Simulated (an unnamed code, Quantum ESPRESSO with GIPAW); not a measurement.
# CaCl2: working out the 43Ca quadrupolar coupling

A plane-wave PAW calculation (PBE, the unnamed code) gives this electric field gradient, in 10²¹ V/m² and Cartesian axes, at one Ca site of CaCl2 (atom 1; CaCl6; site symmetry mmm):

```
      0.3852       -0.3587        0.0000
     -0.3587        0.3852        0.0000
      0.0000        0.0000       -0.7704
```

43Ca has spin 7/2, Q = -0.0408 barn and |γ|/2π = 2.8689 MHz/T. The cell is the P4_2/mnm form of a database entry, static and at 0 K. 

**Task.** Find C_Q, η_Q and ν_Q, and the shift and width of the central transition under fast MAS at 9.4 T and 14.1 T.

1. The tensor is symmetric and traceless. Its eigenvalues, ordered by size, are V_xx = 0.0265, V_yy = 0.7439 and V_zz = -0.7704.

2. η_Q = (V_xx − V_yy)/V_zz = 0.931.

3. C_Q = eQV_zz/h. One unit of 10²¹ V/m² with one barn gives 24.18 MHz, so C_Q = 24.18 × −0.0408 × −0.7704 = 0.760 MHz. A spectrum shows its size, not its sign.

4. ν_Q = 3C_Q/[2I(2I−1)] = 0.054 MHz in size, and P_Q = |C_Q|√(1 + η²/3) = 0.863 MHz.

5. The resonances lie at ν0 = 26.97 and 40.45 MHz, so ν_Q/ν0 is 0.002 at most and second order holds. The centre of gravity moves by δ_Q = −(3/40)(P_Q/ν0)² F × 10⁶ ppm, with F = [I(I+1) − 3/4]/[I²(2I−1)²] = 0.03401: -2.61 ppm at 9.4 T and -1.16 ppm at 14.1 T.

6. Summing the second-order term over orientations gives a full width of 5.79 ppm (0.16 kHz) and 2.57 ppm (0.10 kHz). In ppm both fall as 1/B²: (9.4/14.1)² = 0.444. The spinning rate must pass the static width for this shape to show cleanly.

Cost of the run (unnamed code, SCF and fields at the nuclei, PBE, CaCl2, 6 atoms, k-mesh 3×3×4, cutoff 420 eV): 1.7 s of wall time on 2 threads of Arm Neoverse V2, shared host.

[Banner, clock, file and message-heading lines were taken out of the pw.x and gipaw.x logs.]

[Logs are printed without paths, hosts, clocks, repeated set-up lines and the standing remarks that a program may print on its own settings, such as how far it seeks lower states.]

[Hosts, paths, dates, database ids (printed as entryN), source tags and the programs' standing remarks are cut or masked in the printed files.]

[This study's Quantum ESPRESSO runs used a patched development version (8.0dev).]
